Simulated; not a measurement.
# Moving the knobs of a GW run on SiO2 (P6_422)

A base run on SiO2 (P6_422), then changed inputs.

Program: an electronic-structure code. Level of theory: G0W0 on LDA, plane waves, PAW; PAW set soft_1. Results are calculated unless marked as measured.

### Step 1. The starting structure

The structure is hexagonal, space group P6_422 (No. 181). The conventional cell has a = 5.061 Å, b = 5.061 Å, c = 5.541 Å, α = 90.00°, β = 90.00°, γ = 120.00°. Nearest to Si lie 4 O at 1.61 Å. O has 2 Si at 1.61 Å nearest. Farther neighbours and most contacts between anions are not listed.

Coordinates:

```cif
data_structure
_symmetry_space_group_name_H-M 'P6_422'
_symmetry_Int_Tables_number 181
_cell_length_a 5.0605
_cell_length_b 5.0605
_cell_length_c 5.5414
_cell_angle_alpha 90.000
_cell_angle_beta 90.000
_cell_angle_gamma 120.000
_cell_volume 122.90
loop_
_atom_site_label
_atom_site_type_symbol
_atom_site_symmetry_multiplicity
_atom_site_Wyckoff_symbol
_atom_site_fract_x
_atom_site_fract_y
_atom_site_fract_z
_atom_site_occupancy
Si1 Si 3 c 0.00000 0.50000 0.33333 1
O1 O 6 j 0.58279 0.79139 0.83333 1
```

The cell and positions are those that the Materials Project relaxed with its own functionals (PBE, PBE+U or r2SCAN), kept fixed.

### Step 2. The base run: 6×6×2 mesh, 279 empty bands, screening to 100 eV, PAW set soft_1 files

G0W0 replaces the xc potential by the self-energy, built once from these orbitals. Only a window of levels is corrected, while the sums run over the empty bands that the input names. This step takes PAW set soft_1 files.

Input file input.yaml:

```yaml
crystal:
  lattice:
    - [5.0605222284, 0.0, 0.0]
    - [-2.5302611142, 4.3825408062, 0.0]
    - [0.0, 0.0, 5.54135331]
  atoms:
    - { symbol: Si, position: [0.0, 0.5, 0.33333333] }
    - { symbol: Si, position: [0.5, 0.5, 0.66666667] }
    - { symbol: Si, position: [0.5, 0.0, 0.0] }
    - { symbol: O, position: [0.58278926, 0.79139463, 0.83333333] }
    - { symbol: O, position: [0.79139463, 0.58278926, 0.5] }
    - { symbol: O, position: [0.79139463, 0.20860537, 0.16666667] }
    - { symbol: O, position: [0.41721074, 0.20860537, 0.83333333] }
    - { symbol: O, position: [0.20860537, 0.41721074, 0.5] }
    - { symbol: O, position: [0.20860537, 0.79139463, 0.16666667] }
kpoints:
  mp_grid: { grid: [6, 6, 2] }
hamiltonian:
  xc: lda
  pseudopotentials: { kind: paw, paw: { folder: soft_1 }, xc_functional: pbe }
scf:
  occupations: { method: fixed }
gw:
  n_empty_bands: 279
  ecut_chi: 100
  qp_bands: [v3, c3]
  qp_kpoints: band_edges
  screening: { model: contour_deformation }
```

Run with:

```sh
$ dft run input.yaml --threads 2 --pin off --max-ram 92160MiB --backend cuda --events-out ev --progress --plain --runs-dir out --devices 1 --max-vram 13GiB
```

Numbers of over 12 decimals in the logs are rounded to 6 here.

Log:

```text
GPUs: using 1 of 1 available (devices: 1).
Engine: dft, x86_64-unknown-linux-gnu
Pseudopotentials: kind: paw
Pseudopotential: Si, paw, valence charge 4, recommended cutoff 420 eV (normal), soft_1/Si.paw
Pseudopotential: O, paw, valence charge 6, recommended cutoff 420 eV (normal), soft_1/O.paw
Functional definition: SPW92
  exchange = slater_x
  correlation = pw_c
device memory: the entry about to start is reckoned to put 1.3 GiB on a device that reports 55.9 GiB free (of which the cap on the GPU budget leaves the run 13.0 GiB)
GPU FFT provider: cuFFT
GPU libraries: cuBLAS 13.8.2, cuFFT 12.4.0, cuSOLVER 12.3.4
Crystal: 9 atoms, lattice volume = 122.896 Å³
Basis set: ecut = 420 eV, 2449 PW (Γ)
Bands: 33, of which v1, the nominal top of the filled ones, is band 24 counted from 1 (23 counted from 0)
Symmetry: 12 space group operations
Space group: P6422 (ITA 181), of the structure as read, at distance tolerance 5.0e-5 Å
k-points: 14 of 72
Non-local potential: Si, projectors of the file, l = 0: 2, l = 1: 2, l = 2: 1
Non-local potential: O, projectors of the file, l = 0: 2, l = 1: 2, l = 2: 1
PAW form: soft (Blöchl's): semilocal exchange-correlation on the pseudo side does not see the compensation charge
PAW frozen core: Si, regenerated for the run's functional, and the local potential with it (the file was generated under x = pbe(κ = 0.804, μ = 0.219515), c = pbe(β = 0.066725))
PAW frozen core: O, regenerated for the run's functional, and the local potential with it (the file was generated under x = pbe(κ = 0.804, μ = 0.219515), c = pbe(β = 0.066725))
PAW one-centre angular grid: Si, 110 points (default); XC on 64 Gauss nodes
PAW one-centre angular grid: O, 110 points (default); XC on 64 Gauss nodes
Initial density: superposition of atomic densities (chi_scale 0.1, normalization cell, long waves kept (reshape's long-wave potential 0.02 eV rms))
Initial wavefunctions: pseudopotential atomic-orbital guess
GPU buffer pool allocated for 51840 grid points (all kernels)
GPU transforms: local potential and band sums: pruned to the plane-wave sphere, on 36×36×40
Functional: x = slater, c = lda
SCF iter   1: F=—  HF=-5173.072010 eV  |F-HF|=—  |Δ(HF+E_count)|=         —  Δρ=1.23e-1  dr2=1.67e1  ethr=3.10e-3  ⟨swp⟩=5.0  Hψ=2001  notcnv=0  defer=75
preconditioner: auto → Resta (q_TF=auto, 2.333 Å⁻¹)  ε∞=2.7  [insulator: Δε(μ)=7.121 eV  Ē_g=17.919 eV  n_scr=22 (ndim 8)  ℏωp=23.2 eV  f_vac=0.010  ε∞_Penn≈2.7]
SCF iter   2: F=—  HF=-5168.330880 eV  |F-HF|=—  |Δ(HF+E_count)|=    4.74e0  Δρ=4.19e-2  dr2=8.77e-1  ethr=3.10e-3  ⟨swp⟩=3.6  Hψ=1234  notcnv=0  defer=74
SCF iter   3: F=—  HF=-5168.131803 eV  |F-HF|=—  |Δ(HF+E_count)|=   1.99e-1  Δρ=1.97e-2  dr2=2.79e-1  ethr=1.83e-3  ⟨swp⟩=2.0  Hψ=457  notcnv=0  defer=91
[...]
E_vxc        = -689.754632  (∫ρ·V_xc dr)
  E_paw        = -2374.119749  (= ΣΔE_a)
  E_vpaw       = -283.369964  (= ΣTr[D̂ρ^β])
  E_aug_tail   = 0.005137  (compensation charges beyond the density's cutoff)
  E_ewald      = -1758.766989
  E_core_change = 0.834521  (= ΣΔE_core)
  E_smearing   = -0.000000  (= −TS)
  E_closure    = 0.000000  (closes the sum)
  Σ components = -5168.068370   (vs F -5168.068370, Δ=0.00e0)
--- Band table (eV; the first three rows and the last of 14) ---
  k-point 0: bands = [... 20 lower, 0.4949, 1.0192, 1.0192, 1.3022, 6.9493, 10.2068, 10.2068, 10.4545, ... 5 higher]
  k-point 1: bands = [... 20 lower, 0.3263, 1.2047, 1.4920, 1.4920, 8.7697, 8.7697, 9.7114, 11.0493, ... 5 higher]
  k-point 2: bands = [... 20 lower, 0.4348, 1.0653, 1.0965, 1.2193, 7.3333, 10.1478, 10.3092, 10.5379, ... 5 higher]
  k-point 13: bands = [... 20 lower, 0.5805, 0.6112, 0.8209, 0.8209, 9.9860, 10.6405, 10.6405, 10.8504, ... 5 higher]
--- G₀W₀: contour deformation, 5 samples at zero and on the imaginary axis and 1 off it, 72 q-points, 279 empty bands' worth ---
  eigenvalues of the whole cell's RPA ε∞ on this k-mesh (on a slab, of 1 + 4πα/V) = 2.3075, 2.3075, 2.3260; static W/v taken at q = 0 is 0.429913
  bands read: the sum over 303 bands ends inside a degenerate multiplet in 1 slot, whose members it reads at an even weight; the widest, k=0: bands 303 to 304 (counted from 1) at 1/2 each
  gw.qp_kpoints: band_edges: 13 of 14 stored k-points solved, in 1 pass; an edge of the gap read off the rows below is read off those points alone
    valence top: of the k-points left out ik 13 came nearest to being solved in a further pass, in band 23 (counted from 1, as in the quasiparticle table): it holds the edge there only if its correction is more favourable than any solved in that band by at least 0.680 eV; those differ by 0.089 eV
    conduction bottom: of the k-points left out ik 13 came nearest to being solved in a further pass, in band 25 (counted from 1, as in the quasiparticle table): it holds the edge there only if its correction is more favourable than any solved in that band by at least 3.037 eV; those differ by 0.714 eV
    ik  band        ε_KS         Σx   Σc(E_QP)       V_xc       Z   E_QP_lin       E_QP  E_QP is
     0    22      1.0192   -25.9228     4.1981   -20.1869  0.8062    -0.5391    -0.5185  root
     0    23      1.0192   -25.9228     4.1981   -20.1869  0.8062    -0.5391    -0.5185  root
     0    24      1.3022   -26.6512     4.2468   -20.9312  0.8059    -0.1893    -0.1710  root
     0    25      6.9493    -6.7492    -3.2880   -11.4974  0.8706     8.4207     8.4095  root
     0    26     10.2068    -6.9438    -3.6891   -12.5611  0.8558    12.1597    12.1349  root
     0    27     10.2068    -6.9438    -3.6891   -12.5611  0.8558    12.1597    12.1349  root
     1    22      1.2047   -26.7196     4.2997   -20.9085  0.8048    -0.3262    -0.3066  root
     1    23      1.4920   -26.8349     4.2671   -21.1034  0.8058     0.0098     0.0277  root
[...]
12    24      1.4339   -26.8086     4.2720   -21.0670  0.8058    -0.0538    -0.0357  root
    12    25      9.7330    -7.2554    -3.4845   -12.5310  0.8570    11.5453    11.5241  root
    12    26      9.7330    -7.2554    -3.4845   -12.5310  0.8570    11.5453    11.5241  root
    12    27     10.3133    -8.0979    -3.5468   -13.5678  0.8513    12.2619    12.2364  root
[key lines of the parts left out:]
SCF converged after 7 iterations
Free energy (F): -5168.068370 eV
Fermi energy:    1.494444 eV
```

Wall time 16 s (1 × NVIDIA H100 80GB HBM3 (shared by 6 runs) with 2 threads of AMD EPYC 7R13 (Zen 3), shared host); peak memory 1.4 GiB.

Reading the cycles: dr2 is the Hartree energy of the density residual (eV), the measure of convergence; HF is the Harris–Foulkes estimate of the energy, which meets the free energy F at convergence.

This step gave:

```
bands summed                                 : 303
RPA ε∞ on this mesh (eigenvalues)            : 2.308, 2.308, 2.326
plane waves in the screening matrix          : 279
q-points in the mesh                         : 72
G0W0 gap on the mesh                         : 8.373 eV
k of the valence top                         : 0, -0.5, 0
k of the conduction bottom                   : 0, 0, 0
starting gap on the mesh                     : 5.455 eV
Z at the valence top                         : 0.8058
Z at the conduction bottom                   : 0.8706
least direct G0W0 gap on the computed points : 8.581 eV
```

The gap on the mesh goes from 5.45 eV to 8.37 eV, a correction of +2.92 eV. Between the two edge states, bare exchange in place of the xc potential would open the gap by 10.48 eV, and correlation takes back 7.56 eV.

### Step 3. Variant: potentials

Other atomic data (norm-conserving) test the pseudisation: the cutoff goes from 420 to 1142.88 eV, with the same valence electrons.

This step: G0W0 on LDA, plane waves, norm-conserving pseudopotentials.

input.yaml: that of step 2 with these lines changed.

```diff
@@ -19,3 +19,3 @@
   xc: lda
-  pseudopotentials: { kind: paw, paw: { folder: soft_1 }, xc_functional: pbe }
+  pseudopotentials: { kind: nc }
 scf:
```

Log:

```text
GPUs: using 1 of 1 available (devices: 1).
[...]
GPU FFT provider: cuFFT
GPU libraries: cuBLAS 13.8.2, cuFFT 12.4.0, cuSOLVER 12.3.4
Crystal: 9 atoms, lattice volume = 122.896 Å³
Basis set: ecut = 1142.878222 eV, 10735 PW (Γ)
Bands: 33, of which v1, the nominal top of the filled ones, is band 24 counted from 1 (23 counted from 0)
[... 1 set-up line as in the run before ...]
[...]
k-points: 14 of 72
[...]
GPU buffer pool allocated for 230400 grid points (all kernels)
[...]
SCF iter   1: F=—  HF=-3061.970300 eV  |F-HF|=—  |Δ(HF+E_count)|=         —  Δρ=1.30e-1  dr2=1.82e1  ethr=3.10e-3  ⟨swp⟩=4.9  Hψ=2267  notcnv=0  defer=75
[...]
SCF iter   8: F=-3056.047426 eV  HF=-3056.047426 eV  |F-HF|=3.33e-9  |Δ(HF+E_count)|=   1.79e-7  Δρ=2.33e-6  dr2=8.65e-9  ethr=2.08e-10  ⟨swp⟩=13.9  Hψ=2409  notcnv=0
SCF 1 converged in 8 iterations: F = -3056.047426 eV  dr2 = 8.65e-9
[...]
0    22      1.0266   -26.0006     4.2042   -20.2370  0.8064    -0.5539    -0.5328  root
     0    23      1.0266   -26.0006     4.2042   -20.2370  0.8064    -0.5539    -0.5328  root
     0    24      1.3064   -26.7250     4.2525   -20.9762  0.8061    -0.2086    -0.1898  root
     0    25      7.0022    -6.7818    -3.2833   -11.5336  0.8709     8.4820     8.4707  root
     0    26     10.2264    -6.9399    -3.6867   -12.5618  0.8563    12.1864    12.1616  root
     0    27     10.2264    -6.9399    -3.6867   -12.5618  0.8563    12.1864    12.1616  root
     1    22      1.2156   -26.8006     4.3058   -20.9624  0.8050    -0.3369    -0.3168  root
     1    23      1.4989   -26.9149     4.2732   -21.1547  0.8059    -0.0065     0.0119  root
[...]
12    24      1.4398   -26.8871     4.2781   -21.1171  0.8060    -0.0707    -0.0521  root
    12    25      9.7611    -7.2718    -3.4798   -12.5477  0.8574    11.5784    11.5573  root
    12    26      9.7611    -7.2718    -3.4798   -12.5477  0.8574    11.5784    11.5573  root
    12    27     10.3405    -8.1101    -3.5442   -13.5847  0.8517    12.2964    12.2708  root
[key lines of the parts left out:]
SCF converged after 8 iterations
Free energy (F): -3056.047426 eV
Fermi energy:    1.500326 eV
```

It took 44 s on 1 × NVIDIA H100 80GB HBM3 (shared by 6 runs) with 2 threads; peak memory 2.1 GiB.

The G0W0 gap on the mesh is 8.451 eV.

Against the base:

```tsv
setting	base	variant
files	PAW set soft_1	norm-conserving
```

```tsv
quantity	variant	base
starting gap on the mesh	5.502	5.455
G0W0 gap on the mesh	8.451	8.373
least direct G0W0 gap on the computed points	8.660	8.581
Z at the valence top	0.806	0.806
Z at the conduction bottom	0.871	0.871
```

### Step 4. Variant: potentials

This step: G0W0 on LDA, plane waves, PAW.

input.yaml: that of step 3 with these lines changed.

```diff
@@ -19,3 +19,3 @@
   xc: lda
-  pseudopotentials: { kind: nc }
+  pseudopotentials: { kind: paw, source: dft }
 scf:
```

Log:

```text
GPUs: using 1 of 1 available (devices: 1).
[...]
GPU FFT provider: cuFFT
GPU libraries: cuBLAS 13.8.2, cuFFT 12.4.0, cuSOLVER 12.3.4
Crystal: 9 atoms, lattice volume = 122.896 Å³
Basis set: ecut = 930 eV, 7959 PW (Γ)
Bands: 33, of which v1, the nominal top of the filled ones, is band 24 counted from 1 (23 counted from 0)
[... 1 set-up line as in the run before ...]
[...]
k-points: 14 of 72
[...]
GPU buffer pool allocated for 230400 grid points (all kernels)
[...]
SCF iter   1: F=—  HF=-5173.167602 eV  |F-HF|=—  |Δ(HF+E_count)|=         —  Δρ=1.26e-1  dr2=1.70e1  ethr=3.10e-3  ⟨swp⟩=6.0  Hψ=2234  notcnv=0  defer=84
[...]
SCF iter   8: F=-5167.885265 eV  HF=-5167.885265 eV  |F-HF|=8.75e-10  |Δ(HF+E_count)|=   1.06e-7  Δρ=2.35e-6  dr2=5.03e-9  ethr=2.08e-10  ⟨swp⟩=17.0  Hψ=2602  notcnv=0
SCF 1 converged in 8 iterations: F = -5167.885265 eV  dr2 = 5.03e-9
[...]
0    22      1.0373   -25.9114     4.1859   -20.1734  0.8062    -0.5357    -0.5148  root
     0    23      1.0373   -25.9114     4.1859   -20.1734  0.8062    -0.5357    -0.5148  root
     0    24      1.3207   -26.6402     4.2343   -20.9178  0.8059    -0.1861    -0.1674  root
     0    25      6.9713    -6.7452    -3.2882   -11.4921  0.8706     8.4412     8.4300  root
     0    26     10.2225    -6.8473    -3.7057   -12.4931  0.8557    12.1876    12.1625  root
     0    27     10.2225    -6.8473    -3.7057   -12.4931  0.8557    12.1876    12.1625  root
     1    22      1.2225   -26.7242     4.2878   -20.9067  0.8048    -0.3272    -0.3071  root
     1    23      1.5108   -26.8353     4.2551   -21.0988  0.8058     0.0110     0.0294  root
[...]
12    24      1.4521   -26.8042     4.2595   -21.0593  0.8058    -0.0517    -0.0332  root
    12    25      9.7545    -7.2273    -3.4900   -12.5053  0.8570    11.5636    11.5425  root
    12    26      9.7545    -7.2273    -3.4900   -12.5053  0.8570    11.5636    11.5425  root
    12    27     10.3291    -8.0600    -3.5577   -13.5420  0.8512    12.2790    12.2534  root
[key lines of the parts left out:]
SCF converged after 8 iterations
Free energy (F): -5167.885265 eV
Fermi energy:    1.512806 eV
```

Run time: 50 s. Hardware: 1 × NVIDIA H100 80GB HBM3 (shared by 6 runs) with 2 threads; peak memory 1.9 GiB.

The G0W0 gap on the mesh is 8.392 eV.

Against the base:

```tsv
setting	base	variant
files	PAW set soft_1	hard PAW
```

```tsv
quantity	variant	base
starting gap on the mesh	5.458	5.455
G0W0 gap on the mesh	8.392	8.373
least direct G0W0 gap on the computed points	8.597	8.581
Z at the valence top	0.806	0.806
Z at the conduction bottom	0.871	0.871
```

### Step 5. Variant: frequency model

A plasmon pole stands in for the full frequency dependence of the screening; this run shows what that costs in accuracy.

This step: G0W0 on LDA, plane waves, PAW; PAW set soft_1.

input.yaml: that of step 4 with these lines changed.

```diff
@@ -19,3 +19,3 @@
   xc: lda
-  pseudopotentials: { kind: paw, source: dft }
+  pseudopotentials: { kind: paw, paw: { folder: soft_1 }, xc_functional: pbe }
 scf:
@@ -27,2 +27,2 @@
   qp_kpoints: band_edges
-  screening: { model: contour_deformation }
+  screening: { model: godby_needs }
```

Log:

```text
GPUs: using 1 of 1 available (devices: 1).
[...]
GPU FFT provider: cuFFT
GPU libraries: cuBLAS 13.8.2, cuFFT 12.4.0, cuSOLVER 12.3.4
Crystal: 9 atoms, lattice volume = 122.896 Å³
Basis set: ecut = 420 eV, 2449 PW (Γ)
Bands: 33, of which v1, the nominal top of the filled ones, is band 24 counted from 1 (23 counted from 0)
[... 1 set-up line as in the run before ...]
[...]
k-points: 14 of 72
[...]
GPU buffer pool allocated for 51840 grid points (all kernels)
[...]
SCF iter   1: F=—  HF=-5173.072010 eV  |F-HF|=—  |Δ(HF+E_count)|=         —  Δρ=1.23e-1  dr2=1.67e1  ethr=3.10e-3  ⟨swp⟩=5.0  Hψ=2001  notcnv=0  defer=75
[...]
SCF iter   7: F=-5168.068370 eV  HF=-5168.068370 eV  |F-HF|=4.06e-8  |Δ(HF+E_count)|=   1.99e-6  Δρ=7.69e-6  dr2=5.81e-8  ethr=2.08e-10  ⟨swp⟩=13.1  Hψ=2981  notcnv=0
SCF 1 converged in 7 iterations: F = -5168.068370 eV  dr2 = 5.81e-8
[...]
0    22      1.0192   -25.9228     4.2248   -20.1869  0.8140    -0.5051    -0.4919  root
     0    23      1.0192   -25.9228     4.2248   -20.1869  0.8140    -0.5051    -0.4919  root
     0    24      1.3022   -26.6512     4.2798   -20.9312  0.8131    -0.1499    -0.1380  root
     0    25      6.9493    -6.7492    -3.2763   -11.4974  0.8738     8.4295     8.4212  root
     0    26     10.2068    -6.9438    -3.6518   -12.5611  0.8616    12.1902    12.1722  root
     0    27     10.2068    -6.9438    -3.6518   -12.5611  0.8616    12.1902    12.1722  root
     1    22      1.2047   -26.7196     4.3290   -20.9085  0.8121    -0.2900    -0.2773  root
     1    23      1.4920   -26.8349     4.3011   -21.1034  0.8127     0.0500     0.0617  root
[...]
12    24      1.4339   -26.8086     4.3049   -21.0670  0.8127    -0.0146    -0.0028  root
    12    25      9.7330    -7.2554    -3.4539   -12.5310  0.8627    11.5695    11.5547  root
    12    26      9.7330    -7.2554    -3.4539   -12.5310  0.8627    11.5695    11.5547  root
    12    27     10.3133    -8.0979    -3.5101   -13.5678  0.8574    12.2904    12.2730  root
[key lines of the parts left out:]
SCF converged after 7 iterations
Free energy (F): -5168.068370 eV
Fermi energy:    1.494444 eV
```

It took 37 s on 1 × NVIDIA H100 80GB HBM3 (shared by 6 runs) with 2 threads; peak memory 1.9 GiB.

The G0W0 gap on the mesh is 8.351 eV.

Against the base:

```tsv
setting	base	variant
frequency model	contour deformation	plasmon pole
```

```tsv
quantity	variant	base
starting gap on the mesh	5.455	5.455
G0W0 gap on the mesh	8.351	8.373
least direct G0W0 gap on the computed points	8.559	8.581
Z at the valence top	0.813	0.806
Z at the conduction bottom	0.874	0.871
```

### Step 6. Results

```yaml
base: 8.37 eV, 16 s
potentials: 8.45 eV, 44 s
potentials: 8.39 eV, 50 s
frequency_model: 8.35 eV, 37 s
```

**Reading.** Potentials: the gap moves by +0.08 eV and the time by a factor of 2.7 (the plane-wave cutoff goes from 420 to 1142.88 eV). Potentials: the gap moves by +0.02 eV and the time by a factor of 3.1 (the plane-wave cutoff goes from 420 to 930 eV). Frequency model: the gap moves by −0.02 eV and the time by a factor of 2.3. All runs here use a coarse mesh and modest cutoffs; they test settings and are not final values. The 6×6×2 mesh is coarse for this cell (its supercell is 11 Å along the shortest edge). The RPA ε∞ on it, from the LDA start, is 2.31 and 2.33; such meshes misread the long-range screening, most where the gap is narrow.

[Paths, hosts, dates, memory and timing lines, banners, echoed tables and standing remarks are left out of the program output.]

[Logs are printed without paths, hosts, clocks, repeated set-up lines and the standing remarks that a program may print on its own settings, such as how far it seeks lower states.]

[Runs of the session that timed out or met a known fault of the program may be left out.]

[Cells called generated may have been cut or substituted from an entry of the Crystallography Open Database or the Materials Project.]

[Hosts, paths, dates, database ids (printed as entryN), source tags and the programs' standing remarks are cut or masked in the printed files.]
